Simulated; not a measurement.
# Collinear magnetic orders of MnPt

Does MnPt prefer parallel or opposed moments?

Program: an electronic-structure code. Level of theory: PBE; plane-wave spin-polarised DFT, collinear, PAW, self-consistent single point; PAW set soft_1. Results are calculated unless marked as measured.

Report form: the programs' logs are mostly left out.

## Step 1: Starting point

The structure is tetragonal, space group P4/mmm (No. 123). The conventional cell has a = 2.830 Å, b = 2.830 Å, c = 3.660 Å, α = 90.00°, β = 90.00°, γ = 90.00°. Mn has 8 Pt at 2.71 Å and 4 Mn at 2.83 Å nearest. Nearest to Pt lie 8 Mn at 2.71 Å and 4 Pt at 2.83 Å. Farther neighbours are not listed.

## Step 2: Order 1, typed as ferro +

A self-consistent run from these starting moments shows which magnetic state they lead to.

All moments start parallel, the simplest order.

File input.yaml:

```yaml
crystal:
  lattice:
    - [2.83, 0.0, 0.0]
    - [0.0, 2.83, 0.0]
    - [0.0, 0.0, 3.66]
  atoms:
    - { symbol: Mn, position: [0.0, 0.0, 0.0], spin: 3.5 }
    - { symbol: Pt, position: [0.5, 0.5, 0.5] }
magnetization:
  spin_polarized: true
kpoints:
  mp_grid: { grid: [12, 12, 12] }
hamiltonian:
  xc: pbe
  pseudopotentials: { kind: paw, paw: { folder: soft_1 } }
scf:
  occupations: { method: fermi_dirac, width: 0.05 }
  lower_state_search: "off"
checkpoint:
  write: ground.run
  compress: false
  write_wavefunctions: false
  write_every: 100000
```

Started as:

```bash
dft run input.yaml --threads 4 --pin off --max-ram 8192MiB --backend cpu --events-out ev --progress --plain --runs-dir out
```

Wall time 5 s (4 threads of Arm Neoverse V1, shared host); peak memory 0.44 GiB; 18 s of CPU time.

Site moment by atom:

| atom | site moment (μB) |
| --- | --- |
| Mn1 | 3.74 |
| Pt2 | 0.39 |

The run ends ferromagnetic, with moments up to 3.74 μB.

## Step 3: Order 2, typed as antiferro q=(1/2,1/2,0) +−

Wavevectors q are in fractions of the reciprocal vectors of the first cell as typed.

Now an order with opposed moments, at the same cutoff and smearing.

This order needs a doubled cell of 4 atoms.

input.yaml, the sections that differ from step 2:

```yaml
crystal:
  lattice:
    - [5.66, 0.0, 0.0]
    - [2.83, 2.83, 0.0]
    - [0.0, 0.0, 3.66]
  atoms:
    - { symbol: Mn, position: [0.0, 0.0, 0.0], spin: 3.5 }
    - { symbol: Mn, position: [0.5, 0.0, 0.0], spin: -3.5 }
    - { symbol: Pt, position: [0.0, 0.5, 0.5] }
    - { symbol: Pt, position: [0.5, 0.5, 0.5] }
kpoints:
  mp_grid: { grid: [6, 12, 12] }
# magnetization, hamiltonian, scf, checkpoint: as in step 2
```

Elapsed: 5.3 s, on 4 threads; peak memory 0.6 GiB.

Site moment by atom:

| atom | site moment (μB) |
| --- | --- |
| Mn1 | 3.70 |
| Mn2 | -3.70 |
| Pt3 | 0.00 |
| Pt4 | 0.00 |

The run ends antiferromagnetic, with moments up to 3.70 μB, 173 meV an atom below the first run in free energy.

## Step 4: Start 3: antiferro q=(0,0,1/2) +−

This order needs a doubled cell of 4 atoms.

This run holds the same structure in another cell (a 5.660 → 2.830 Å, b 4.002 → 2.830 Å, c 3.660 → 7.320 Å, γ 45.0 → 90.0°).

input.yaml, the sections that differ from step 3:

```yaml
crystal:
  lattice:
    - [2.83, 0.0, 0.0]
    - [0.0, 2.83, 0.0]
    - [0.0, 0.0, 7.32]
  atoms:
    - { symbol: Mn, position: [0.0, 0.0, 0.0], spin: 3.5 }
    - { symbol: Mn, position: [0.0, 0.0, 0.5], spin: -3.5 }
    - { symbol: Pt, position: [0.5, 0.5, 0.25] }
    - { symbol: Pt, position: [0.5, 0.5, 0.75] }
kpoints:
  mp_grid: { grid: [12, 12, 6] }
# magnetization, hamiltonian, scf, checkpoint: as in step 3
```

Wall time 4.5 s (4 threads); peak memory 0.59 GiB.

Site moment by atom:

| atom | site moment (μB) |
| --- | --- |
| Mn1 | 3.74 |
| Mn2 | -3.74 |
| Pt3 | 0.00 |
| Pt4 | 0.00 |

The run ends antiferromagnetic, with moments up to 3.74 μB, 33.2 meV an atom below the first run in free energy.

## Step 5: Start 4: antiferro q=(1/2,1/2,1/2) +−

The cell is doubled to 4 atoms to hold this order.

This run holds the same structure in another cell (a 2.830 → 5.660 Å, b 2.830 → 4.002 Å, c 7.320 → 4.626 Å, α 90.0 → 64.4°, β 90.0 → 52.3°, γ 90.0 → 45.0°).

input.yaml, the sections that differ from step 4:

```yaml
crystal:
  lattice:
    - [5.66, 0.0, 0.0]
    - [2.83, 2.83, 0.0]
    - [2.83, 0.0, 3.66]
  atoms:
    - { symbol: Mn, position: [0.0, 0.0, 0.0], spin: 3.5 }
    - { symbol: Mn, position: [0.5, 0.0, 0.0], spin: -3.5 }
    - { symbol: Pt, position: [0.75, 0.5, 0.5] }
    - { symbol: Pt, position: [0.25, 0.5, 0.5] }
kpoints:
  mp_grid: { grid: [6, 12, 12] }
# magnetization, hamiltonian, scf, checkpoint: as in step 4
```

It took 4.2 s on 4 threads; peak memory 0.57 GiB.

The run ends antiferromagnetic, with moments up to 3.64 μB, 132 meV an atom below the first run in free energy.

## Step 6: Start 5: antiferro q=(0,1/2,1/2) +−

The cell is doubled to 4 atoms to hold this order.

This run holds the same structure in another cell (a 5.660 → 2.830 Å, b 4.002 → 5.660 Å, α 64.4 → 52.3°, β 52.3 → 90.0°, γ 45.0 → 90.0°).

input.yaml, the sections that differ from step 5:

```yaml
crystal:
  lattice:
    - [2.83, 0.0, 0.0]
    - [0.0, 5.66, 0.0]
    - [0.0, 2.83, 3.66]
  atoms:
    - { symbol: Mn, position: [0.0, 0.0, 0.0], spin: 3.5 }
    - { symbol: Mn, position: [0.0, 0.5, 0.0], spin: -3.5 }
    - { symbol: Pt, position: [0.5, 0.0, 0.5] }
    - { symbol: Pt, position: [0.5, 0.5, 0.5] }
kpoints:
  mp_grid: { grid: [12, 6, 12] }
# magnetization, hamiltonian, scf, checkpoint: as in step 5
```

Wall time 7.1 s (4 threads); peak memory 0.74 GiB.

The run ends antiferromagnetic, with moments up to 3.69 μB, 24.0 meV an atom below the first run in free energy.

## Step 7: Start 6: antiferro q=(0,1/2,0) +−

This order needs a doubled cell of 4 atoms.

This run holds the same structure in another cell (c 4.626 → 3.660 Å, α 52.3 → 90.0°).

input.yaml, the sections that differ from step 6:

```yaml
crystal:
  lattice:
    - [2.83, 0.0, 0.0]
    - [0.0, 5.66, 0.0]
    - [0.0, 0.0, 3.66]
  atoms:
    - { symbol: Mn, position: [0.0, 0.0, 0.0], spin: 3.5 }
    - { symbol: Mn, position: [0.0, 0.5, 0.0], spin: -3.5 }
    - { symbol: Pt, position: [0.5, 0.25, 0.5] }
    - { symbol: Pt, position: [0.5, 0.75, 0.5] }
# magnetization, kpoints, hamiltonian, scf, checkpoint: as in step 6
```

Run time: 8.1 s. Hardware: 4 threads; peak memory 0.78 GiB; 31 s of CPU time.

The run ends antiferromagnetic, with moments up to 3.69 μB, 113 meV an atom below the first run in free energy.

## Step 8: Energies of the orders

Lowest of the starts tried; no proof of the ground state. Ranking, by row:

| typed order | final state | order kept | energy over the lowest (meV an atom) | energy (meV a magnetic atom) | largest moment (μB) | net moment (μB a cell) | atoms |
| --- | --- | --- | --- | --- | --- | --- | --- |
| antiferro q=(1/2,1/2,0) +- | antiferromagnetic | yes | 0 | 0 | 3.7 | 0 | 4 |
| antiferro q=(1/2,1/2,1/2) +- | antiferromagnetic | yes | 41.01 | 82.02 | 3.641 | 0 | 4 |
| antiferro q=(0,1/2,0) +- | antiferromagnetic | yes | 60.39 | 120.8 | 3.688 | 0 | 4 |
| antiferro q=(0,0,1/2) +- | antiferromagnetic | yes | 139.8 | 279.6 | 3.736 | 0 | 4 |
| antiferro q=(0,1/2,1/2) +- | antiferromagnetic | yes | 149 | 298 | 3.687 | 0 | 4 |
| ferro + | ferromagnetic | yes | 173 | 345.9 | 3.741 | 4.209 | 2 |

## Step 9: Against a Heisenberg model

Couplings from a run on the lowest state (constrained moments), the nearest shells, then any above a tenth of the largest J:

| pair | distance (Å) | mean J (meV) | range within the shell (meV) |
| --- | --- | --- | --- |
| Mn–Mn | 2.83 | -24.2 | 0 |
| Mn–Mn | 3.66 | 16.2 | 0 |
| Mn–Mn | 4.00 | 2.41 | 0 |
| Mn–Mn | 4.63 | -4.72 | 0 |
| Mn–Mn | 5.42 | -7.84 | 0 |
| Mn–Mn | 5.66 | 4.87 | 0 |
| Mn–Mn | 6.33 | 0.492 | 0 |
| Mn–Mn | 6.74 | 0.872 | 0 |

With E = −Σ J e·e over ordered pairs, summed pair by pair out to 11.21 Å, the orders cost (meV a magnetic atom):

| typed order | self-consistent | from the couplings |
| --- | --- | --- |
| antiferro q=(1/2,1/2,0) +- | 0.0 | 0.0 |
| antiferro q=(1/2,1/2,1/2) +- | 82.0 | 56.7 |
| antiferro q=(0,1/2,0) +- | 120.8 | 37.5 |
| antiferro q=(0,0,1/2) +- | 279.6 | 150.2 |
| antiferro q=(0,1/2,1/2) +- | 298.0 | 242.7 |
| ferro + | 345.9 | 272.1 |

## Step 10: Summary of results

| Quantity | Value |
| --- | --- |
| lowest state found | antiferromagnetic (typed antiferro q=(1/2,1/2,0) +−) |
| largest site moment in that state | 3.70 μB |
| net moment a cell in that state | 0 μB |
| next state | antiferromagnetic, 82.0 meV a magnetic atom higher |

What this shows: Of the runs that finished, the antiferromagnetic state from the start «antiferro q=(1/2,1/2,0) +−» lies lowest, with moments up to 3.70 μB, 82 meV a magnetic atom below the next, another antiferromagnetic state. The moments on Mn change by no more than 3 % between the orders, so they keep their size. The couplings rank the orders otherwise than the self-consistent runs; why was not tested.

**Limits.** Only free energies at a smearing of 0.05 eV are compared; with states at the Fermi level the differences shift at zero width. Only 6 distinct collinear end states were compared; further patterns, canted and longer-period orders are not in the ranking. The cell is a database entry; whether it is the phase that this substance takes at low temperature was not checked, so the results belong to this structure alone. The program's own search for lower states was off in the run that this rests on.

[Logs and program files are shortened in this print: banners, set-up blocks, solver, clock and traceback lines can be left out without a mark of their own.]

[Logs are printed without paths, hosts, clocks, repeated set-up lines and the standing remarks that a program may print on its own settings, such as how far it seeks lower states.]

[Hosts, paths, dates, database ids (printed as entryN), source tags and the programs' standing remarks are cut or masked in the printed files.]

[Where a cell is said to come from a database of computed structures, the database is the Materials Project.]
